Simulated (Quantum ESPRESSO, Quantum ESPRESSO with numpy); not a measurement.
Records of electronic-structure calculations.

```
! title: AlP: band edges, effective masses and transport
! method: DFT LDA, scalar-relativistic, plane waves, GBRV ultrasoft pseudopotentials
! program: Quantum ESPRESSO 7.5 and Quantum ESPRESSO with numpy post-processing
! settings of one run: cutoff 40 Ry, 8×8×8 k-mesh, fixed occupations, 12 bands
! cost: 5 runs, 35 s in all on 4 MPI ranks of Intel Xeon Platinum 8488C (Sapphire Rapids), shared host (the runs of this entry)
! notes: The database entry behind the starting cell differs from later determinations by our own check (0.1 to 0.3 % short, probably kX units). Semilocal functionals usually give gaps that are too small, and light masses that are too light along with them. Without spin–orbit coupling the valence top is threefold; the coupling would split off one band and change the heavy-hole masses.
! gap: 1.434 eV, indirect
! valence-band maximum: Γ
! conduction-band minimum: X
! electron masses (mₑ): 0.242, 0.242, 0.793
! electron valleys: 3
! hole masses along [100], from the top branch down (mₑ): 0.533, 0.533, 0.193
! hole masses along [111], from the top branch down (mₑ): 1.37, 1.37, 0.134
! Seebeck coefficient at 300 K, n-type 1e19 cm⁻³ (x, y, z): -262, -262, -262 µV/K
! Seebeck coefficient at 300 K, p-type 1e19 cm⁻³ (x, y, z): 405, 405, 405 µV/K
CELL_PARAMETERS angstrom
0.00000 2.72550 2.72550
2.72550 0.00000 2.72550
2.72550 2.72550 0.00000
ATOMIC_POSITIONS crystal
Al 0.00000 0.00000 0.00000
P 0.25000 0.25000 0.25000
```

[Launcher and loader lines and one remark on files are left out of these logs.]

[Logs are printed without paths, hosts, clocks, repeated set-up lines and the standing remarks that a program may print on its own settings, such as how far it seeks lower states.]

[Hosts, paths, dates, database ids (printed as entryN), source tags and the programs' standing remarks are cut or masked in the printed files.]
